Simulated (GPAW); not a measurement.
**MoP: convergence and level of theory in optics**

How far do the settings move the optical read-outs of MoP?

Method: DFT, PBE, plane-wave PAW (GPAW data sets), scalar-relativistic, RPA, optical limit, in GPAW 26.7.0.

## (1) The starting structure

It takes space group P-6m2 (No. 187, hexagonal). The conventional cell has a = 3.223 Å, b = 3.223 Å, c = 3.191 Å, α = 90.00°, β = 90.00°, γ = 120.00°. Mo has 6 P at 2.45 Å nearest. Nearest to P lie 6 Mo at 2.45 Å. Farther neighbours are not listed.

## (2) Ground state

The self-consistent density comes first; it also tells whether there is a gap, which decides the occupations and the need for a Drude term.

This step: DFT, PBE, plane-wave PAW (GPAW data sets), scalar-relativistic, ground state (GPAW 26.7.0).

gs.py

```python
from ase import Atoms
from ase.dft.bandgap import bandgap
from gpaw import GPAW, PW, FermiDirac

atoms = Atoms(['Mo', 'P'],
              cell=[[3.223000000002, 0.000000000000, 0.000000000000],
                    [-1.611500000001, 2.791199876399, 0.000000000000],
                    [0.000000000000, 0.000000000000, 3.191000000000]],
              scaled_positions=[[0.000000000000, 0.000000000000, 0.000000000000],
                                [0.333333333333, 0.666666666667, 0.500000000000]],
              pbc=[True, True, True])
atoms.calc = GPAW(mode=PW(450), xc='PBE', kpts={'size': (9, 9, 7), 'gamma': True},
                  occupations=FermiDirac(0.05), maxiter=150, txt='gs.txt')
print('energy (eV)', atoms.get_potential_energy())
print('Fermi level (eV)', atoms.calc.get_fermi_level())
print('valence electrons', atoms.calc.get_number_of_electrons())
print('gap (eV)', bandgap(atoms.calc, output=None)[0])
print('direct gap (eV)', bandgap(atoms.calc, direct=True, output=None)[0])
atoms.calc.write('gs.gpw')
```

Launch:

```bash
$ OMP_NUM_THREADS=1 python gs.py
```

Numbers of over 12 decimals in the logs are rounded to 6 here.

What it wrote:

```text
__  _  _
 | _ |_)|_||  |
 |__||  | ||/\| - 26.7.0

Versions:
  Python: 3.12.14
  ASE:    3.29.0
  Numpy:  2.5.5
  Scipy:  1.18.1
  Libxc:  7.0.0

Input parameters:
  mode=PW(ecut=450.000000),
  kpts=MonkhorstPack(size=(9, 9, 7), gamma=True),
  maxiter=150,
  occupations=Occupations(name='fermi-dirac', width=0.05, fixmagmom=False),
  xc=XC(name='PBE')

Diagonalizing LCAO Hamiltonian
Converting LCAO to pw mode

[...]
| band index |      eig [eV] | occ [0-2] |
|          0 |       -48.796 |     2.000 |
|          1 |       -22.987 |     2.000 |
|          2 |       -22.773 |     2.000 |
[...]
|         14 |        21.383 |     0.000 |
|         15 |        21.440 |     0.000 |

No gap
No difference between direct/indirect transitions

--- standard output ---
energy (eV) -17.950945
Fermi level (eV) 12.479111
valence electrons 19.0
gap (eV) 0.0
direct gap (eV) 0.0
[key lines of the parts left out:]
Converged in 9 steps
Free energy:     -17.955457
dipole moment: (-7.875123, -9.319376, -11.889151)  # |e|*Ang
```

Run time: 8.6 s. Hardware: 1 thread of Arm Neoverse V1, shared host; peak memory 0.13 GiB.

This step gave:

```
energy       : -17.95 eV
Fermi energy : 12.48 eV
electrons    : 19
```

There are states at the Fermi level within the smearing, so the occupations stay smeared and the carriers get a Drude term.

## (3) Bands for the response

The response needs many more empty bands than the density does.

This step: DFT, PBE, plane-wave PAW (GPAW data sets), scalar-relativistic, bands at fixed density (GPAW 26.7.0).

nscf.py

```python
from ase.dft.bandgap import bandgap
from gpaw import GPAW, FermiDirac

calc = GPAW('gs.gpw').fixed_density(kpts={'size': (18, 18, 18), 'gamma': True}, nbands=33, convergence={'bands': 27},
                                    occupations=FermiDirac(0.05), txt='nscf.txt')
print('gap (eV)', bandgap(calc, output=None)[0])
print('direct gap (eV)', bandgap(calc, direct=True, output=None)[0])
print('top band over the Fermi level (eV)', min(calc.get_eigenvalues(kpt=k)[26] for k in range(len(calc.get_ibz_k_points()))) - calc.get_fermi_level())
calc.write('full.gpw', mode='all')
```

Launch:

```bash
$ OMP_NUM_THREADS=1 python nscf.py
```

What it wrote:

```text
Diagonalizing LCAO Hamiltonian
Converting LCAO to pw mode
convergence criteria:
- Maximum integral of absolute [eigenst]ate change: 4e-08 eV^2 / valence electron
maximum number of iterations: 150

SCF iterations
|iter     |      energy | eigst |  dens |
|iter:   1||             | +2.97 |       |
|iter:   2||             | +0.89 |       |
|iter:   3||             | -0.92 |       |
|iter:   4||             | -2.62 |       |
|iter:   5||             | -4.28 |       |
|iter:   6||             | -5.83 |       |
|iter:   7||             | -7.23 |       |
|iter:   8||             | -8.02c|       |
SCF steps: 8
  __  _  _
 | _ |_)|_||  |
 |__||  | ||/\| - 26.7.0

Versions:
  Python: 3.12.14
  ASE:    3.29.0
  Numpy:  2.5.5
  Scipy:  1.18.1
  Libxc:  7.0.0

Input parameters:
  mode=PW(ecut=450.000000),
  convergence={'bands': 27},
  gpts=array([16, 16, 16]),
  kpts=MonkhorstPack(size=(18, 18, 18), gamma=True),
  maxiter=150,
  nbands=33,
  occupations=Occupations(name='fermi-dirac', width=0.05, fixmagmom=False),
  parallel={},
  xc=XC(name='PBE')

--- standard output ---
gap (eV) 0.0
direct gap (eV) 0.0
top band over the Fermi level (eV) 25.815655
```

Elapsed: 1.7 min, on 1 thread; peak memory 0.31 GiB.

## (4) Dielectric function, RPA

Transitions between filled and empty bands, summed over the zone, give the optical response, so mesh, band count and broadening shape it.

The induced potential is part of this response.

This step: DFT, PBE, plane-wave PAW (GPAW data sets), scalar-relativistic, RPA, optical limit (GPAW 26.7.0).

df.py

```python
from gpaw.response.df import DielectricFunction

df = DielectricFunction('full.gpw', frequencies={'type': 'nonlinear', 'domega0': 0.03, 'omega2': 8},
                        ecut=30,
                        eta=0.1,
                        nbands=27,
                        rate=0.1,
                        txt='df.txt')
for direction in ['x', 'z']:
    df.get_dielectric_function(xc='RPA', direction=direction, filename=f'df_{direction}.csv')
```

Launch:

```bash
$ OMP_NUM_THREADS=1 python df.py
```

What it wrote:

```text
Using integrator: PointIntegrator
NonLinearFrequencyDescriptor(from 0.000 to 92.916 eV, 534 points)
Nonperiodic BCs:  [False False False]
Using integrator: PointIntegrator
NonLinearFrequencyDescriptor(from 0.000 to 92.916 eV, 534 points)
Nonperiodic BCs:  [False False False]
Using integrator: PointIntegrator

Calculating chi0 body with:
    Ground state adapter containing:
    Number of spins: 1
    Number of kpoints: 5832
    Number of irreducible kpoints: 370
    Number of completely occupied states: 9
    Number of partially occupied states: 11

[...]
Integral kind: spectral function wings

Calculating drude chi0 with:
    Number of frequency points:534
    Plasma frequency decay rate: 0.1 eV

    Ground state adapter containing:
    Number of spins: 1
    Number of kpoints: 5832
    Number of irreducible kpoints: 370
    Number of completely occupied states: 9
    Number of partially occupied states: 11

Symmetries of q_c:
    Direct symmetries (Uq -> q): 12
    Indirect symmetries (TUq -> q): 12
In total 24 allowed symmetries.

370 groups of equivalent kpoints. 93.655693% reduction.

Integral kind: intraband
Plasma frequency:
[[5.13+0.j 0.  -0.j 0.  +0.j]
 [0.  -0.j 5.13+0.j 0.  +0.j]
 [0.  +0.j 0.  +0.j 4.84+0.j]]
```

It took 19 s on 1 thread; peak memory 0.24 GiB.

Numbers from this step:

| Quantity | Value |
| --- | --- |
| main peak of the optical conductivity above 1 eV, first axis | 6.238 eV |

The Im ε has structure finer than the step of the table below, so its rows give means over 0.5 eV, whole bins alone (the curve runs from 0.305 to 19.9 eV). Peaks (eV: height): E ∥ x 2.47: 18.4, 6.23: 16.1; E ∥ z 1.84: 19.9, 2.98: 18.2, 5.32: 25.3.

Table of Im ε by photon energy; means over each step:

| photon energy (eV) | E ∥ x | E ∥ z |
| --- | --- | --- |
| 1.0 | 15.3 | 6.96 |
| 1.5 | 11.9 | 9.43 |
| 2.0 | 14.7 | 16.0 |
| 2.5 | 17.3 | 12.6 |
| 3.0 | 14.6 | 16.7 |
| 3.5 | 9.29 | 13.4 |
| 4.0 | 7.53 | 9.81 |
| 4.5 | 8.86 | 14.9 |
| 5.0 | 13.4 | 24.1 |
| 5.5 | 12.7 | 22.0 |
| 6.0 | 15.2 | 14.2 |
| 6.5 | 14.3 | 10.9 |
| 7.0 | 10.8 | 8.47 |
| 7.5 | 8.05 | 6.77 |
| 8.0 | 4.91 | 6.52 |
| 8.5 | 4.06 | 6.95 |
| 9.0 | 4.13 | 6.69 |
| 9.5 | 4.69 | 5.06 |
| 10.0 | 5.36 | 4.33 |
| 10.5 | 4.48 | 3.64 |
| 11.0 | 4.13 | 3.24 |
| 11.5 | 4.20 | 3.00 |
| 12.0 | 3.69 | 2.22 |
| 12.5 | 2.84 | 1.98 |
| 13.0 | 2.49 | 2.49 |
| 13.5 | 2.05 | 1.51 |
| 14.0 | 1.57 | 1.16 |
| 14.5 | 1.21 | 0.973 |
| 15.0 | 0.957 | 0.804 |
| 15.5 | 0.924 | 0.913 |
| 16.0 | 0.838 | 0.778 |
| 16.5 | 0.659 | 0.488 |
| 17.0 | 0.587 | 0.381 |
| 17.5 | 0.545 | 0.362 |
| 18.0 | 0.592 | 0.392 |
| 18.5 | 0.539 | 0.468 |
| 19.0 | 0.464 | 0.485 |
| 19.5 | 0.401 | 0.344 |

## (5) Carrier damping, 0.4 eV

The Drude term's damping is changed.

df.py: that of step 4 with these lines changed.

```diff
@@ -6,5 +6,5 @@
                         nbands=27,
-                        rate=0.1,
+                        rate=0.4,
                         txt='df.txt')
-for direction in ['x', 'z']:
+for direction in ['x']:
     df.get_dielectric_function(xc='RPA', direction=direction, filename=f'df_{direction}.csv')
```

Launch:

```bash
$ OMP_NUM_THREADS=1 python df.py
```

What it wrote:

```text
Using integrator: PointIntegrator
NonLinearFrequencyDescriptor(from 0.000 to 92.916 eV, 534 points)
Nonperiodic BCs:  [False False False]
Using integrator: PointIntegrator
NonLinearFrequencyDescriptor(from 0.000 to 92.916 eV, 534 points)
Nonperiodic BCs:  [False False False]
Using integrator: PointIntegrator

Calculating chi0 body with:
    Ground state adapter containing:
    Number of spins: 1
    Number of kpoints: 5832
    Number of irreducible kpoints: 370
    Number of completely occupied states: 9
    Number of partially occupied states: 11

[...]
Integral kind: spectral function wings

Calculating drude chi0 with:
    Number of frequency points:534
    Plasma frequency decay rate: 0.4 eV

    Ground state adapter containing:
    Number of spins: 1
    Number of kpoints: 5832
    Number of irreducible kpoints: 370
    Number of completely occupied states: 9
    Number of partially occupied states: 11

Symmetries of q_c:
    Direct symmetries (Uq -> q): 12
    Indirect symmetries (TUq -> q): 12
In total 24 allowed symmetries.

370 groups of equivalent kpoints. 93.655693% reduction.

Integral kind: intraband
Plasma frequency:
[[5.13+0.j 0.  -0.j 0.  +0.j]
 [0.  -0.j 5.13+0.j 0.  +0.j]
 [0.  +0.j 0.  +0.j 4.84+0.j]]
```

Run time: 19 s. Hardware: 1 thread; peak memory 0.24 GiB.

The runs together. The Im ε by photon energy; read off at these points:

| photon energy (eV) | base run | carrier damping, 0.4 eV |
| --- | --- | --- |
| 0.50 | 46.4 | - |
| 1.00 | 13.3 | - |
| 1.50 | 11.2 | 15.1 |
| 2.00 | 14.9 | 16.7 |
| 2.50 | 18.2 | 19.1 |
| 3.00 | 15.5 | 16.0 |
| 3.50 | 9.61 | 9.96 |
| 4.00 | 7.23 | 7.47 |
| 4.50 | 7.80 | 7.97 |
| 5.00 | 13.7 | 13.8 |
| 5.50 | 12.3 | 12.4 |
| 6.00 | 15.1 | 15.2 |
| 6.23 | 16.1 | 16.2 |
| 6.50 | 14.3 | 14.4 |
| 7.00 | 11.0 | 11.0 |
| 7.50 | 7.92 | 7.95 |
| 8.00 | 4.96 | 4.99 |
| 8.50 | 4.08 | 4.11 |
| 9.00 | 4.09 | 4.11 |
| 9.50 | 4.49 | 4.51 |
| 9.82 | 5.85 | 5.86 |
| 10.00 | 5.31 | 5.33 |
| 10.50 | 4.35 | 4.37 |
| 11.00 | 4.18 | 4.19 |
| 11.50 | 4.20 | 4.21 |
| 12.00 | 3.68 | 3.69 |
| 12.50 | 2.78 | 2.78 |
| 13.00 | 2.54 | 2.54 |
| 13.50 | 2.09 | 2.10 |
| 14.00 | 1.58 | 1.59 |
| 14.50 | 1.24 | 1.25 |
| 15.00 | 0.951 | 0.956 |
| 15.50 | 0.960 | 0.964 |
| 16.00 | 0.865 | 0.869 |
| 16.50 | 0.648 | 0.652 |
| 17.00 | 0.596 | 0.599 |
| 17.50 | 0.532 | 0.535 |
| 18.00 | 0.592 | 0.595 |
| 18.50 | 0.535 | 0.538 |
| 19.00 | 0.469 | 0.472 |
| 19.50 | 0.390 | 0.392 |

The conductivity's main peak above 1 eV stays at 6.24 eV, at about the same cost with the bands' step included (this step alone took 19 s, against 19 s). The two runs hold different numbers of directions, so their times don't compare closely.

## (6) ALDA kernel

ALDA on top of RPA lets exchange and correlation respond too.

This step: DFT, PBE, plane-wave PAW (GPAW data sets), scalar-relativistic, linear-response TDDFT with the ALDA kernel, optical limit (GPAW 26.7.0).

df.py

```python
from gpaw.response.df import DielectricFunction

df = DielectricFunction('full.gpw', frequencies={'type': 'nonlinear', 'domega0': 0.03, 'omega2': 8},
                        ecut=30,
                        eta=0.1,
                        nbands=27,
                        rate=0.1,
                        txt='df.txt')
for direction in ['x']:
    df.get_dielectric_function(xc='ALDA', direction=direction, filename=f'df_{direction}.csv')
```

Launch:

```bash
$ OMP_NUM_THREADS=1 python df.py
```

What it wrote:

```text
Using integrator: PointIntegrator
NonLinearFrequencyDescriptor(from 0.000 to 92.916 eV, 534 points)
Nonperiodic BCs:  [False False False]
Using integrator: PointIntegrator
NonLinearFrequencyDescriptor(from 0.000 to 92.916 eV, 534 points)
Nonperiodic BCs:  [False False False]
Using integrator: PointIntegrator

Calculating chi0 body with:
    Ground state adapter containing:
    Number of spins: 1
    Number of kpoints: 5832
    Number of irreducible kpoints: 370
    Number of completely occupied states: 9
    Number of partially occupied states: 11

[...]
Integral kind: spectral function wings

Calculating drude chi0 with:
    Number of frequency points:534
    Plasma frequency decay rate: 0.1 eV

    Ground state adapter containing:
    Number of spins: 1
    Number of kpoints: 5832
    Number of irreducible kpoints: 370
    Number of completely occupied states: 9
    Number of partially occupied states: 11

Symmetries of q_c:
    Direct symmetries (Uq -> q): 12
    Indirect symmetries (TUq -> q): 12
In total 24 allowed symmetries.

370 groups of equivalent kpoints. 93.655693% reduction.

Integral kind: intraband
Plasma frequency:
[[5.13+0.j 0.  -0.j 0.  +0.j]
 [0.  -0.j 5.13+0.j 0.  +0.j]
 [0.  +0.j 0.  +0.j 4.84+0.j]]
```

Wall time 19 s (1 thread); peak memory 0.31 GiB.

Numbers from this step:

* main peak of the optical conductivity above 1 eV, first axis: 6.237 eV

The runs together. The Im ε by photon energy; read off at these points:

| photon energy (eV) | base run | ALDA kernel |
| --- | --- | --- |
| 0.50 | 46.4 | 46.5 |
| 1.00 | 13.3 | 13.3 |
| 1.50 | 11.2 | 11.3 |
| 2.00 | 14.9 | 15.0 |
| 2.50 | 18.2 | 18.2 |
| 3.00 | 15.5 | 15.4 |
| 3.50 | 9.61 | 9.57 |
| 4.00 | 7.23 | 7.23 |
| 4.50 | 7.80 | 7.83 |
| 5.00 | 13.7 | 13.7 |
| 5.50 | 12.3 | 12.3 |
| 6.00 | 15.1 | 15.1 |
| 6.23 | 16.1 | 16.1 |
| 6.50 | 14.3 | 14.3 |
| 7.00 | 11.0 | 11.0 |
| 7.50 | 7.92 | 7.97 |
| 8.00 | 4.96 | 5.00 |
| 8.50 | 4.08 | 4.12 |
| 9.00 | 4.09 | 4.17 |
| 9.50 | 4.49 | 4.61 |
| 9.82 | 5.85 | 6.00 |
| 10.00 | 5.31 | 5.44 |
| 10.50 | 4.35 | 4.46 |
| 11.00 | 4.18 | 4.29 |
| 11.50 | 4.20 | 4.31 |
| 12.00 | 3.68 | 3.72 |
| 12.50 | 2.78 | 2.81 |
| 13.00 | 2.54 | 2.56 |
| 13.50 | 2.09 | 2.09 |
| 14.00 | 1.58 | 1.58 |
| 14.50 | 1.24 | 1.25 |
| 15.00 | 0.951 | 0.961 |
| 15.50 | 0.960 | 0.981 |
| 16.00 | 0.865 | 0.877 |
| 16.50 | 0.648 | 0.651 |
| 17.00 | 0.596 | 0.594 |
| 17.50 | 0.532 | 0.524 |
| 18.00 | 0.592 | 0.583 |
| 18.50 | 0.535 | 0.512 |
| 19.00 | 0.469 | 0.450 |
| 19.50 | 0.390 | 0.371 |

The conductivity's main peak above 1 eV stays at 6.24 eV, at about the same cost with the bands' step included (this step alone took 19 s, against 19 s). The two runs hold different numbers of directions, so their times don't compare closely.

## (7) Tetrahedron sum

Another way to do the sum over the zone.

This step: DFT, PBE, plane-wave PAW (GPAW data sets), scalar-relativistic, RPA, optical limit (GPAW 26.7.0).

df.py: that of step 6 with these lines changed.

```diff
@@ -6,2 +6,3 @@
                         nbands=27,
+                        integrationmode='tetrahedron integration',
                         rate=0.1,
@@ -9,2 +10,2 @@
 for direction in ['x']:
-    df.get_dielectric_function(xc='ALDA', direction=direction, filename=f'df_{direction}.csv')
+    df.get_dielectric_function(xc='RPA', direction=direction, filename=f'df_{direction}.csv')
```

Launch:

```bash
$ OMP_NUM_THREADS=1 python df.py
```

What it wrote:

```text
Using integrator: TetrahedronIntegrator
NonLinearFrequencyDescriptor(from 0.000 to 92.916 eV, 534 points)
Nonperiodic BCs:  [False False False]
Using integrator: TetrahedronIntegrator
NonLinearFrequencyDescriptor(from 0.000 to 92.916 eV, 534 points)
Nonperiodic BCs:  [False False False]
Using integrator: TetrahedronIntegrator

Calculating chi0 body with:
    Ground state adapter containing:
    Number of spins: 1
    Number of kpoints: 5832
    Number of irreducible kpoints: 370
    Number of completely occupied states: 9
    Number of partially occupied states: 11

[...]
In total 24 allowed symmetries.

370 groups of equivalent kpoints. 93.655693% reduction.

Calculating drude chi0 with:
    Number of frequency points:534
    Plasma frequency decay rate: 0.1 eV

    Ground state adapter containing:
    Number of spins: 1
    Number of kpoints: 5832
    Number of irreducible kpoints: 370
    Number of completely occupied states: 9
    Number of partially occupied states: 11

Symmetries of q_c:
    Direct symmetries (Uq -> q): 12
    Indirect symmetries (TUq -> q): 12
In total 24 allowed symmetries.

370 groups of equivalent kpoints. 93.655693% reduction.

Plasma frequency:
[[4.7 +0.j 0.  +0.j 0.  +0.j]
 [0.  +0.j 4.7 +0.j 0.  +0.j]
 [0.  +0.j 0.  +0.j 5.55+0.j]]
```

The job ended after 25 s (1 thread; peak memory 0.24 GiB).

Numbers from this step:

| Property | Result |
| --- | --- |
| main peak of the optical conductivity above 1 eV, first axis | 6.286 eV |

The tetrahedron sum gives smoother curves; where it departs from the point sum, at least one of the two isn't converged on this mesh.

(Continued in part 2 of 2.)

[Machine, clock and banner lines and Python warnings are left out of the logs.]

[Logs are printed without paths, hosts, clocks, repeated set-up lines and the standing remarks that a program may print on its own settings, such as how far it seeks lower states.]

[Hosts, paths, dates, database ids (printed as entryN), source tags and the programs' standing remarks are cut or masked in the printed files.]
